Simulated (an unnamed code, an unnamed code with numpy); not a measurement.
# LiBr: hot electrons and the phonons, part 2 of 4

Wanted: frequencies and pressure of LiBr with hot electrons and cold ions. The cell was relaxed beforehand at this level; its volume lies 7.5 % under that of the starting entry.

unnamed code; DFT LDA, scalar-relativistic, plane waves, PAW.

So far. Step 3 (Self-consistent run, smearing width 0.05 eV, width 0.05 …): At this level the gap is 4.82 eV on the k-mesh of the self-consistent run, which can miss the band edges. The relaxed cell has a = 4.046, c = 6.483 Å (conventional setting).

## Step 5: Self-consistent run, smearing width 0.2 eV, width 0.2 eV

Against step 3, at the same geometry, the smearing width changes.

input.yaml reads:

```yaml
crystal:
  lattice:
    - [4.045908938, -2.821e-07, 0.0]
    - [-2.0229542247, 3.5038600628, 0.0]
    - [0.0, 0.0, 6.4826246375]
  atoms:
    - { symbol: Li, position: [0.6666666667, 0.3333333333, 0.8777635999] }
    - { symbol: Li, position: [0.3333333333, 0.6666666667, 0.3777635999] }
    - { symbol: Br, position: [0.6666666667, 0.3333333333, 0.4972344001] }
    - { symbol: Br, position: [0.3333333333, 0.6666666667, 0.9972344001] }
kpoints:
  mp_grid: { grid: [9, 9, 6] }
hamiltonian:
  xc: lda
scf:
  occupations: { method: fermi_dirac, width: 0.2 }
  n_extra_bands: 10
output:
  forces: true
  stress: true
  eigenvalues: true
  populations: true
```

Launch:

```bash
$ dft run input.yaml --threads 4 --pin off --max-ram 8192MiB --backend cpu --events-out ev --progress --plain --runs-dir out
```

Numbers of over 12 decimals in the logs are rounded to 6 here.

The program printed:

```text
[...]
Crystal: 4 atoms, lattice volume = 91.900 Å³
Basis set: ecut = 420 eV, 1785 PW (Γ)
Bands: 20, of which v1, the nominal top of the filled ones, is band 10 counted from 1 (9 counted from 0)
Symmetry: 12 space group operations
[...]
k-points: 48 of 486 (time reversal used)
[...]
k-point 2: bands = [... 6 lower, 0.2088, 0.2088, 0.4186, 0.4186, 6.2311, 7.1939, 9.1179, 9.1179, ... 6 higher]
  k-point 47: bands = [... 6 lower, -1.1666, -1.1666, 0.0782, 0.0782, 7.9256, 7.9256, 8.4069, 8.4069, ... 6 higher]
--- Löwdin populations: 4 sites ---
  site symbol       q [e]
     0     Li      2.3865
     1     Li      2.3865
     2     Br      7.5455
     3     Br      7.5455
  spilling = 0.006806 (of n_electrons = 20.000000)
[key lines of the parts left out:]
SCF converged after 6 iterations
Free energy (F): -5797.234236 eV
Fermi energy:    3.362620 eV
P = ⅓ Tr σ = -0.0008 GPa (-0.008 kbar)
```

It took 2.5 s on 4 threads of Arm Neoverse V1, shared host; peak memory 0.43 GiB; 9.2 s of CPU time.

Against step 3 (now smearing width 0.2 eV and width 0.2 eV), the free energy stays within 0.05 meV an atom and the gap on the ground-state mesh stays at 4.82 eV.

## Step 6: Phonons, smearing width 0.2 eV, width 0.2 eV

Against step 4, at the same geometry, the smearing width changes.

input.yaml: that of step 5 with these lines changed.

```diff
@@ -18,5 +18,4 @@
 output:
-  forces: true
-  stress: true
   eigenvalues: true
-  populations: true
+phonons:
+  method: dfpt
```

The program printed:

```text
[...]
Crystal: 4 atoms, lattice volume = 91.900 Å³
Basis set: ecut = 420 eV, 1785 PW (Γ), exchange–correlation on 60×60×96 points (8 copies of the dense FFT grid, shifted against one another)
Bands: 20, of which v1, the nominal top of the filled ones, is band 10 counted from 1 (9 counted from 0)
Symmetry: 12 space group operations
k-points: 140 of 486 (irreducible under 2 space group operations, time reversal used)
[...]
k-point 1: bands = [... 6 lower, 0.1351, 0.3725, 0.4986, 0.4986, 5.6711, 7.3758, 9.0499, 9.0499, ... 6 higher]
  k-point 2: bands = [... 6 lower, 0.2088, 0.2088, 0.4186, 0.4186, 6.2311, 7.1939, 9.1179, 9.1179, ... 6 higher]
  k-point 139: bands = [... 6 lower, -0.5927, -0.5927, 0.0118, 0.0118, 7.3685, 7.3685, 9.0328, 9.0328, ... 6 higher]
[...]
ASR residual: 4.028e-5 → 0.000e0 eV/Å²; symmetrization residual: 3.043e-6 eV/Å²
  ASR residual per site (eV/Å²): 3.21e-6 3.21e-6 4.03e-5 4.03e-5
[...]
[key lines of the parts left out:]
SCF converged after 8 iterations
Free energy (F): -5797.234233 eV
Fermi energy:    3.362614 eV
```

It took 25 s on 4 threads; peak memory 0.84 GiB.

Against step 4 (now smearing width 0.2 eV and width 0.2 eV), the free energy stays within 0.05 meV an atom and the gap on the ground-state mesh stays at 4.82 eV.

## Step 7: Self-consistent run, smearing width 0.5 eV, width 0.5 eV

The geometry of step 5 again, with the smearing width changed.

input.yaml: that of step 6 with these lines changed.

```diff
@@ -15,7 +15,8 @@
 scf:
-  occupations: { method: fermi_dirac, width: 0.2 }
+  occupations: { method: fermi_dirac, width: 0.5 }
   n_extra_bands: 10
 output:
+  forces: true
+  stress: true
   eigenvalues: true
-phonons:
-  method: dfpt
+  populations: true
```

The program printed:

```text
[...]
Crystal: 4 atoms, lattice volume = 91.900 Å³
Basis set: ecut = 420 eV, 1785 PW (Γ)
Bands: 20, of which v1, the nominal top of the filled ones, is band 10 counted from 1 (9 counted from 0)
Symmetry: 12 space group operations
[...]
k-points: 48 of 486 (time reversal used)
[...]
k-point 2: bands = [... 6 lower, 0.2060, 0.2060, 0.4157, 0.4157, 6.2295, 7.1926, 9.1170, 9.1170, ... 6 higher]
  k-point 47: bands = [... 6 lower, -1.1689, -1.1689, 0.0754, 0.0754, 7.9245, 7.9245, 8.4051, 8.4051, ... 6 higher]
--- Löwdin populations: 4 sites ---
  site symbol       q [e]
     0     Li      2.3873
     1     Li      2.3873
     2     Br      7.5437
     3     Br      7.5437
  spilling = 0.006906 (of n_electrons = 20.000000)
[key lines of the parts left out:]
SCF converged after 6 iterations
Free energy (F): -5797.239254 eV
Fermi energy:    3.644087 eV
P = ⅓ Tr σ = 0.0234 GPa (0.234 kbar)
```

Elapsed: 2.5 s, on 4 threads; peak memory 0.43 GiB; 9.2 s of CPU time.

Against step 5 (now smearing width 0.5 eV and width 0.5 eV), the free energy moves by -1.3 meV an atom and the gap on the ground-state mesh stays at 4.82 eV.

## Step 8: Phonons, smearing width 0.5 eV, width 0.5 eV

Against step 6, at the same geometry, the smearing width changes.

input.yaml: that of step 7 with these lines changed.

```diff
@@ -18,5 +18,4 @@
 output:
-  forces: true
-  stress: true
   eigenvalues: true
-  populations: true
+phonons:
+  method: dfpt
```

The program printed:

```text
[...]
Crystal: 4 atoms, lattice volume = 91.900 Å³
Basis set: ecut = 420 eV, 1785 PW (Γ), exchange–correlation on 60×60×96 points (8 copies of the dense FFT grid, shifted against one another)
Bands: 20, of which v1, the nominal top of the filled ones, is band 10 counted from 1 (9 counted from 0)
Symmetry: 12 space group operations
k-points: 140 of 486 (irreducible under 2 space group operations, time reversal used)
[...]
k-point 1: bands = [... 6 lower, 0.1323, 0.3696, 0.4957, 0.4957, 5.6695, 7.3746, 9.0490, 9.0490, ... 6 higher]
  k-point 2: bands = [... 6 lower, 0.2060, 0.2060, 0.4157, 0.4157, 6.2295, 7.1926, 9.1170, 9.1170, ... 6 higher]
  k-point 139: bands = [... 6 lower, -0.5952, -0.5952, 0.0090, 0.0090, 7.3670, 7.3670, 9.0314, 9.0314, ... 6 higher]
[...]
ASR residual: 4.118e-5 → 0.000e0 eV/Å²; symmetrization residual: 2.873e-6 eV/Å²
  ASR residual per site (eV/Å²): 7.57e-6 7.57e-6 4.12e-5 4.12e-5
[...]
[key lines of the parts left out:]
SCF converged after 8 iterations
Free energy (F): -5797.239252 eV
Fermi energy:    3.644088 eV
```

Wall time 33 s (4 threads); peak memory 0.94 GiB.

Against step 6 (now smearing width 0.5 eV and width 0.5 eV), the free energy moves by -1.3 meV an atom and the gap on the ground-state mesh stays at 4.82 eV.

## Step 9: Ground state, smearing width 0.9 eV, width 0.9 eV

The geometry of step 7 again, with the smearing width changed.

input.yaml: that of step 8 with these lines changed.

```diff
@@ -15,7 +15,8 @@
 scf:
-  occupations: { method: fermi_dirac, width: 0.5 }
+  occupations: { method: fermi_dirac, width: 0.9 }
   n_extra_bands: 10
 output:
+  forces: true
+  stress: true
   eigenvalues: true
-phonons:
-  method: dfpt
+  populations: true
```

The program printed:

```text
[...]
Crystal: 4 atoms, lattice volume = 91.900 Å³
Basis set: ecut = 420 eV, 1785 PW (Γ)
Bands: 20, of which v1, the nominal top of the filled ones, is band 10 counted from 1 (9 counted from 0)
Symmetry: 12 space group operations
[...]
k-points: 48 of 486 (time reversal used)
[...]
k-point 2: bands = [... 6 lower, 0.1489, 0.1489, 0.3571, 0.3571, 6.1989, 7.1677, 9.0993, 9.0993, ... 6 higher]
  k-point 47: bands = [... 6 lower, -1.2160, -1.2160, 0.0190, 0.0190, 7.9031, 7.9031, 8.3722, 8.3722, ... 6 higher]
--- Löwdin populations: 4 sites ---
  site symbol       q [e]
     0     Li      2.3989
     1     Li      2.3989
     2     Br      7.5017
     3     Br      7.5017
  spilling = 0.009943 (of n_electrons = 20.000000)
[key lines of the parts left out:]
SCF converged after 6 iterations
Free energy (F): -5797.441004 eV
Fermi energy:    3.770604 eV
P = ⅓ Tr σ = 0.5518 GPa (5.518 kbar)
```

It took 2.5 s on 4 threads; peak memory 0.42 GiB; 8.9 s of CPU time.

Against step 7 (now smearing width 0.9 eV and width 0.9 eV), the free energy moves by -50.4 meV an atom, the gap on the ground-state mesh goes from 4.82 to 4.85 eV and the pressure goes from 0.02 to 0.55 GPa.

## Step 10: The series

This step: DFT LDA, scalar-relativistic, plane waves, PAW (unnamed code with numpy post-processing).

At the cell of the ground state; adiabatic phonons, no LO-TO term. Series, by row:

```
Fermi-Dirac width x as an electron temperature (eV)  electron temperature (K)  pressure change (GPa)  gap between the band sets (eV)  Fermi level - valence top (eV)  largest force component (eV/Å)  highest Γ mode (cm⁻¹)  lowest optical Γ mode (cm⁻¹)  lowest mode off Γ (cm⁻¹)
                                               0.05                       580                      0                           4.815                           2.455                         1.00e-4                  358.4                          42.2                         -
                                                0.2                      2321                      0                           4.815                           2.749                         1.00e-4                  358.4                          42.2                         -
                                                0.5                      5802                  0.024                           4.816                           3.034                         1.00e-4                    357                          41.9                         -
                                                0.9                     10444                  0.552                           4.849                            3.22                          0.0023                      -                             -                         -
```

Table of frequency by Fermi-Dirac width x as an electron temperature:

```
Fermi-Dirac width x as an electron temperature (eV)  highest Γ mode (cm⁻¹)  lowest optical Γ mode (cm⁻¹)
                                              0.050                    358                          42.2
                                              0.200                    358                          42.2
                                              0.500                    357                          41.9
                                              0.900                      -                             -
```

(Continued in part 3 of 4.)

[Launcher and loader lines and one remark on files are left out of these logs.]

[Logs are printed without paths, hosts, clocks, repeated set-up lines and the standing remarks that a program may print on its own settings, such as how far it seeks lower states.]

[Hosts, paths, dates, database ids (printed as entryN), source tags and the programs' standing remarks are cut or masked in the printed files.]
